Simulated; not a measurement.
## EuS (Fm-3m): heat capacity C_V against temperature, fitted and tested on a withheld row

The database entry behind the starting cell differs from later determinations by our own check (0.1 to 0.3 % short, probably kX units), so it need not match the best structure at ambient conditions.

System: EuS (Fm-3m), 1 Eu and 1 S in the cell. Cell as run: a = 4.153, b = 4.153, c = 4.153 Å, angles 60.0, 60.0, 60.0°, 2 atoms. From the study “EuS (Fm-3m): from the cell to its phonons”.

Method: DFT PBEsol+U, scalar-relativistic, plane waves, PAW. Settings shared by all rows: cutoff 420 eV, 12×12×12 k-mesh, 4×4×4 q-mesh, Gaussian occupations, smearing width 0.02 eV, collinear spin, U eff Eu: 6.0 eV, Hubbard terms Eu f U_eff 6 eV, starting moments 7.53 0 μB. The run is spin-polarised, with a total moment of 7.00 μB a cell (absolute 7.14). The program's warnings: magnetic order settling ended and stability check not made. Without the field, the optical modes at Γ form one degenerate level at 176 cm⁻¹. With the macroscopic field of the longitudinal modes the top of the zone-centre spectrum lies at 256 cm⁻¹, against 176 cm⁻¹ without it. The ferromagnetic order comes from parallel starting moments and need not be the ground state. Spin-orbit coupling is left out, which can matter for the heavy elements here. These are harmonic frequencies at zero temperature: anharmonic shifts, linewidths and thermal expansion are left out.

Harmonic thermodynamic functions per atom, from the density of states. Interpolated from a 4×4×4 q mesh.

Computed values, one withheld:

| temperature (K) | heat capacity C_V (J/mol-atom/K) |
| --- | --- |
| 0 | 0.00 |
| 50 | 8.78 |
| 100 | 17.06 |
| 200 | 22.39 |
| 300 | ? |
| 400 | 24.25 |
| 500 | 24.50 |
| 600 | 24.63 |
| 700 | 24.71 |
| 800 | 24.77 |
| 900 | 24.80 |
| 1000 | 24.83 |

Q: What heat capacity C_V should the row at temperature = 300 K hold? Fit a suitable law to the other rows.

**Law.** At high temperature the harmonic heat capacity approaches 3R as C_V = 3R (1 − Θ²/20T² + b/T⁴), a parabola in 1/T², with Θ the second-moment Debye temperature. Only rows above 0.85 × 3R are used. In symbols, C_V = c0 + c1 w + c2 w², w = 10⁴/T², with heat capacity C_V in J/mol-atom/K.

**Fit.** Least squares on 8 rows gives c0 = 24.9421, c1 = -11.3244 and c2 = 4.4644.

| temperature (K) | w | computed | fit | computed − fit |
| --- | --- | --- | --- | --- |
| 200 | 0.25 | 22.39 | 22.390 | 0.000 |
| 400 | 0.0625 | 24.25 | 24.252 | -0.002 |
| 500 | 0.04 | 24.50 | 24.496 | 0.004 |
| 600 | 0.027778 | 24.63 | 24.631 | -0.001 |
| 700 | 0.020408 | 24.71 | 24.713 | -0.003 |
| 800 | 0.015625 | 24.77 | 24.766 | 0.004 |
| 900 | 0.012346 | 24.80 | 24.803 | -0.003 |
| 1000 | 0.01 | 24.83 | 24.829 | 0.001 |

The intercept, 24.94, stands against 3R = 24.94 J/(mol K). From the linear term, Θ = √(−20 × 10⁴ c1 / c0) = 301 K.

**Prediction.** At temperature = 300 K, w = 0.11111, so the law predicts 23.739 J/mol-atom/K. The computed value is 23.74 J/mol-atom/K, within one unit of its last digit of the prediction. The row lies between fitted rows, so this is an interpolation. The miss is of the size of the rounding of the printed values.

Cost of the run (DFPT phonons, PBEsol+U, spin-polarised, EuS, 2 atoms, k-mesh 12×12×12, cutoff 420 eV, q-mesh 4×4×4): 6.1 min of wall time on 4 threads of Intel Xeon 6975P-C (Granite Rapids), shared host.

[Hosts, paths, dates, database ids (printed as entryN), source tags and the programs' standing remarks are cut or masked in the printed files.]
